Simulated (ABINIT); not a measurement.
# WO3 (P6/mmm): G0W0 with ABINIT, start to end

Aim: the G0W0 gap of WO3 (P6/mmm) on PBEsol, step by step.

Main program and level: ABINIT 10.8.3; PBEsol and many-body steps on it, plane waves.

Most raw output is cut from this account.

## Step 1: Set-up

Symmetry: P6/mmm, No. 191, hexagonal system. Conventional cell: a = 7.298 Å, b = 7.298 Å, c = 3.899 Å, α = 90.00°, β = 90.00°, γ = 120.00°. W has 6 O at 1.89 to 1.95 Å nearest. O has 2 W at 1.95 Å nearest. Nearest to O lie 2 W at 1.89 Å. Farther neighbours and most contacts between anions are not listed.

The cell and positions come from the Crystallography Open Database and are kept as given unless a step says otherwise. Spin-orbit coupling is left out unless a step names it.

## Step 2: Ground state

This step: ABINIT 10.8.3; DFT, PBEsol, plane waves, norm-conserving pseudopotentials.

The ground-state density comes first.

File run.abi:

```
acell 3*1.0 Angstrom
rprim 
  7.297999999989 0.000000000003 0.000000000000
  -3.648999999997 6.320253396808 0.000000000000
  0.000000000000 0.000000000000 3.899000000000
ntypat 2
znucl 74 8
natom 12
typat 1 1 1 2 2 2 2 2 2 2 2 2
xred 
  0.500000000000 0.000000000000 0.000000000000
  0.500000000000 0.500000000000 0.000000000000
  0.000000000000 0.500000000000 0.000000000000
  0.500000000000 0.000000000000 0.500000000000
  0.500000000000 0.500000000000 0.500000000000
  0.000000000000 0.500000000000 0.500000000000
  0.212000000000 0.424000000000 0.000000000000
  0.788000000000 0.212000000000 0.000000000000
  0.576000000000 0.788000000000 0.000000000000
  0.788000000000 0.576000000000 0.000000000000
  0.212000000000 0.788000000000 0.000000000000
  0.424000000000 0.212000000000 0.000000000000
pp_dirpath "pseudos"
pseudos "W.upf, O.upf"
ecut 36
ngkpt 3 3 4
nshiftk 1
shiftk 0 0 0
kptopt 1
chksymbreak 0
nband 58
occopt 1
tolvrs 1e-08
nstep 60
prtwf 0
optforces 0
optstress 0
indata_prefix "in"
outdata_prefix "out"
tmpdata_prefix "tmp"
```

Launch:

```
$ OMP_NUM_THREADS=1 mpirun -n 4 abinit run.abi > log
```

Elapsed: 3.2 min, on 4 MPI ranks of Arm Neoverse V1, shared host; peak memory 0.58 GiB.

Numbers from this step:

```
total energy               : -10233.4346 eV
gap                        : 0.5521 eV
k of the valence top       : 0, 0, 0.5
k of the conduction bottom : 0, 0, 0
least direct gap           : 1.431 eV
```

The gap is indirect, with the least direct gap 0.88 eV higher.

## Step 3: Bands along the symmetry lines

The cheap functional maps the bands first; the places of the edges decide which points the dearer methods must see.

run.abi: that of step 2 with these lines changed.

```diff
@@ -25,14 +25,53 @@
 ecut 36
-ngkpt 3 3 4
-nshiftk 1
-shiftk 0 0 0
-kptopt 1
-chksymbreak 0
-nband 58
-occopt 1
-tolvrs 1e-08
-nstep 60
+iscf -2
+irdden 1
+kptopt 0
+nkpt 39
+kpt 
+  0.00000000 0.00000000 0.00000000
+  0.12500000 0.00000000 0.00000000
+  0.25000000 0.00000000 0.00000000
+  0.37500000 0.00000000 0.00000000
+  0.50000000 0.00000000 0.00000000
+  0.45833333 0.08333333 0.00000000
+  0.41666666 0.16666666 0.00000000
+  0.37500000 0.25000000 0.00000000
+  0.33333333 0.33333333 0.00000000
+  0.25000000 0.25000000 0.00000000
+  0.16666666 0.16666666 0.00000000
+  0.08333333 0.08333333 0.00000000
+  0.00000000 0.00000000 0.00000000
+  0.00000000 0.00000000 0.12500000
+  0.00000000 0.00000000 0.25000000
+  0.00000000 0.00000000 0.37500000
+  0.00000000 0.00000000 0.50000000
+  0.12500000 0.00000000 0.50000000
+  0.25000000 0.00000000 0.50000000
+  0.37500000 0.00000000 0.50000000
+  0.50000000 0.00000000 0.50000000
+  0.45833333 0.08333333 0.50000000
+  0.41666666 0.16666666 0.50000000
+  0.37500000 0.25000000 0.50000000
+  0.33333333 0.33333333 0.50000000
+  0.25000000 0.25000000 0.50000000
+  0.16666666 0.16666666 0.50000000
+  0.08333333 0.08333333 0.50000000
+  0.00000000 0.00000000 0.50000000
+  0.50000000 0.00000000 0.50000000
+  0.50000000 0.00000000 0.37500000
+  0.50000000 0.00000000 0.25000000
+  0.50000000 0.00000000 0.12500000
+  0.50000000 -0.00000000 0.00000000
+  0.33333333 0.33333333 0.50000000
+  0.33333333 0.33333333 0.37500000
+  0.33333333 0.33333333 0.25000000
+  0.33333333 0.33333333 0.12500000
+  0.33333333 0.33333333 0.00000000
+istwfk *1
+nband 63
+nbdbuf 10
+tolwfr 1e-07
+nstep 50
 prtwf 0
-optforces 0
-optstress 0
+prtvol 0
 indata_prefix "in"
```

Run time: 3.6 min. Hardware: 4 MPI ranks; peak memory 0.84 GiB.

This step gave:

```yaml
gap: 0.5521 eV
k_of_the_valence_top: 0, 0, 0.5
k_of_the_conduction_bottom: 0, 0, 0
least_direct_gap: 1.431 eV
```

The gap is 0.552 eV, as in the run before at this level.

Electronic bands along the path, in eV, zero at the top of the highest filled band:

```
    point  band 45  band 46  band 47  band 48  band 49  band 50  band 51  band 52
        Γ    -1.09    -0.92    -0.88    -0.88     0.55     0.67     0.67     2.40
  halfway    -1.17    -1.01    -1.00    -0.89     0.63     1.37     1.38     2.59
        M    -1.18    -0.91    -0.88    -0.82     0.63     2.54     2.61     2.62
  halfway    -1.21    -1.08    -0.95    -0.74     1.00     2.14     2.28     2.52
        K    -1.29    -1.08    -1.08    -0.68     1.72     1.72     1.92     2.44
  halfway    -1.23    -1.05    -1.02    -0.87     0.96     1.06     1.78     2.58
        Γ    -1.09    -0.92    -0.88    -0.88     0.55     0.67     0.67     2.40
  halfway    -1.32    -0.65    -0.58    -0.58     2.42     2.42     2.42     2.49
        A    -1.31    -0.07     0.00     0.00     2.43     2.43     3.76     3.81
  halfway    -1.18    -0.18    -0.11    -0.02     2.62     2.86     3.79     3.93
        L    -0.59    -0.54    -0.44    -0.03     2.66     3.54     3.80     4.16
  halfway    -0.69    -0.44    -0.33    -0.07     2.57     3.70     3.85     4.14
        H    -0.84    -0.31    -0.22    -0.22     2.50     4.00     4.00     4.01
  halfway    -1.04    -0.25    -0.08    -0.06     2.61     3.02     3.83     3.88
        A    -1.31    -0.07     0.00     0.00     2.43     2.43     3.76     3.81
jump to L    -0.59    -0.54    -0.44    -0.03     2.66     3.54     3.80     4.16
  halfway    -0.77    -0.67    -0.64    -0.63     2.47     2.64     3.27     3.37
        M    -1.18    -0.91    -0.88    -0.82     0.63     2.54     2.61     2.62
jump to H    -0.84    -0.31    -0.22    -0.22     2.50     4.00     4.00     4.01
  halfway    -0.71    -0.67    -0.62    -0.62     2.47     2.82     2.82     3.01
        K    -1.29    -1.08    -1.08    -0.68     1.72     1.72     1.92     2.44
```

## Step 4: Empty states on the mesh, 3×3×4 mesh, 456 bands

The sums over transitions need many empty states on a uniform mesh; this step solves for them.

File run.abi:

```
acell 3*1.0 Angstrom
rprim 
  7.297999999989 0.000000000003 0.000000000000
  -3.648999999997 6.320253396808 0.000000000000
  0.000000000000 0.000000000000 3.899000000000
ntypat 2
znucl 74 8
natom 12
typat 1 1 1 2 2 2 2 2 2 2 2 2
xred 
  0.500000000000 0.000000000000 0.000000000000
  0.500000000000 0.500000000000 0.000000000000
  0.000000000000 0.500000000000 0.000000000000
  0.500000000000 0.000000000000 0.500000000000
  0.500000000000 0.500000000000 0.500000000000
  0.000000000000 0.500000000000 0.500000000000
  0.212000000000 0.424000000000 0.000000000000
  0.788000000000 0.212000000000 0.000000000000
  0.576000000000 0.788000000000 0.000000000000
  0.788000000000 0.576000000000 0.000000000000
  0.212000000000 0.788000000000 0.000000000000
  0.424000000000 0.212000000000 0.000000000000
pp_dirpath "pseudos"
pseudos "W.upf, O.upf"
ecut 36
ngkpt 3 3 4
nshiftk 1
shiftk 0 0 0
kptopt 1
chksymbreak 0
iscf -2
irdden 1
istwfk *1
nband 456
nbdbuf 40
tolwfr 1e-09
nstep 60
prtvol 0
indata_prefix "in"
outdata_prefix "out"
tmpdata_prefix "tmp"
```

The job ended after 29 min (4 MPI ranks; peak memory 1.3 GiB; 1.9 h of CPU time).

Numbers from this step:

```yaml
gap: 0.5521 eV
k_of_the_valence_top: 0, 0, 0.5
k_of_the_conduction_bottom: 0, 0, 0
least_direct_gap: 1.431 eV
k_points_computed: 9
lowest_point_of_the_top_converged_band_above_the_valence_top: 87.8272 eV
```

On this mesh the gap is 0.552 eV.

## Step 5: Screening, 3×3×4 mesh, 302 bands, screening to 116.7 eV

The RPA dielectric matrix is built and inverted for each q.

This step: RPA screening on PBEsol, plane waves, norm-conserving pseudopotentials.

run.abi: that of step 4 with these lines changed.

```diff
@@ -30,10 +30,11 @@
 chksymbreak 0
-iscf -2
-irdden 1
 istwfk *1
-nband 456
-nbdbuf 40
-tolwfr 1e-09
-nstep 60
-prtvol 0
+occopt 1
+irdwfk 1
+optdriver 3
+nband 302
+ecuteps 4.29
+inclvkb 2
+awtr 1
+symchi 1
 indata_prefix "in"
```

It took 22 min on 4 MPI ranks; peak memory 5.6 GiB; 89 min of CPU time.

Numbers from this step:

```yaml
eps_infinity_with_local_fields_on_this_mesh_along_the_program_s_q_direction: 13.22
the_same_without_local_fields: 13.83
plasma_frequency: 27.13 eV
plane_waves_in_the_screening_matrix: 547
```

Local fields lower ε∞ by 4 %. On a Γ-centred mesh this coarse the value itself is usually too large, while a short band sum pulls it down.

## Step 6: Self-energy, 3×3×4 mesh, 302 bands, screening to 116.7 eV

The self-energy is evaluated for the states that the input lists, and the levels follow from it, in one-shot runs by the linearised quasiparticle equation.

This step: G0W0 on PBEsol, plane waves, norm-conserving pseudopotentials.

run.abi: that of step 5 with these lines changed.

```diff
@@ -33,8 +33,17 @@
 irdwfk 1
-optdriver 3
+optdriver 4
 nband 302
+gwcalctyp 0
+ecutsigx 36
+symsigma 1
+nkptgw 2
+kptgw 
+  0.0000000000 0.0000000000 0.5000000000
+  0.0000000000 0.0000000000 0.0000000000
+bdgw 
+  47 50
+  47 51
 ecuteps 4.29
-inclvkb 2
-awtr 1
-symchi 1
+irdscr 1
+ppmodel 1
 indata_prefix "in"
```

It took 95 s on 4 MPI ranks; peak memory 3.9 GiB.

This step gave:

* G0W0 gap on the points computed: 1.377 eV
* starting gap on the mesh: 0.5521 eV
* k of the valence top: 0, 0, 0.5
* k of the conduction bottom: 0, 0, 0
* Z at the valence top: 0.743
* Z at the conduction bottom: 0.804
* least direct G0W0 gap on the computed points: 2.344 eV

The gap on the mesh goes from 0.55 eV to 1.38 eV, a correction of +0.82 eV.

Limits: finite bands, cutoff and mesh; no spin-orbit coupling; coarse k mesh. v1 is the top filled band, c1 the lowest empty one. Levels before and after the correction, in eV, zero at the valence-band top of each column:

```
           conduction bottom  valence top
Kohn-Sham               0.55         0.00
     G0W0               1.38         0.00
```

```
                     level  energy (eV)
Kohn-Sham  (0 0 0.5) v2-v1        0.000
Kohn-Sham  (0 0 0.5) c1-c2        2.428
Kohn-Sham          Γ v2-v1       -0.878
Kohn-Sham             Γ c1        0.552
Kohn-Sham          Γ c2-c3        0.671
     G0W0  (0 0 0.5) v2-v1        0.000
     G0W0  (0 0 0.5) c1-c2        3.436
     G0W0          Γ v2-v1       -0.967
     G0W0             Γ c1        1.377
     G0W0          Γ c2-c3        1.518
```

## Step 7: Where the time went

Times are wall times on 4 MPI ranks of Arm Neoverse V1, shared host, good to a factor of about two.

```
                          step     time  share  memory (GiB)
                  ground state  3.2 min    5 %          0.58
bands along the symmetry lines  3.6 min    6 %          0.84
      empty states on the mesh   29 min   48 %           1.3
                     screening   22 min   37 %           5.6
                   self-energy     95 s    3 %           3.9
```

## Step 8: What came out

```
PBEsol gap           : 0.55 eV, indirect
G0W0 gap on the mesh : 1.38 eV
GW settings          : 3×3×4 mesh, 302 bands, screening to 116.7 eV, Godby-Needs plasmon pole
known limits         : not at the basis limit; no spin-orbit coupling; coarse k mesh
```

What this shows: G0W0 moves the gap on the mesh from 0.55 eV to 1.38 eV (+0.82 eV), with Z of 0.74 and 0.80 at the edges. Local fields lower the RPA ε∞ on this mesh from 13.83 to 13.22; a Γ-centred mesh this coarse tends to raise both, most where the direct gap is narrow, while a short band sum lowers them. Only 2 of the mesh's irreducible points were corrected, so a valley elsewhere could overtake. Bands and cutoff are finite, so the gap is not at the basis limit. The miss can reach some tenths of an eV and take either sign; the mesh is an error of its own. In the G0W0 run levels were corrected at 2 k points alone, so a gap called «on the mesh» is the least over those, and an edge elsewhere would be missed. The 3×3×4 mesh is coarse for this cell, which bears on the long-range parts of exchange and screening. The many-body steps are scalar-relativistic: spin-orbit coupling is not in them.

[Paths, hosts, dates, memory and timing lines, banners, echoed tables and standing remarks are left out of the program output.]

[Logs are printed without paths, hosts, clocks, repeated set-up lines and the standing remarks that a program may print on its own settings, such as how far it seeks lower states.]

[Runs of the session that timed out or met a known fault of the program may be left out.]

[Hosts, paths, dates, database ids (printed as entryN), source tags and the programs' standing remarks are cut or masked in the printed files.]

[G0W0 gaps are taken among the corrected bands and points alone; a level outside them can change the order at an edge.]

[Where the unnamed code stands beside ABINIT at settings called matched, ABINIT's density can come from a denser mesh and the files from another edition; pairs whose starting gaps differed by over 0.03 eV were left out, so agreement reads better than it is.]
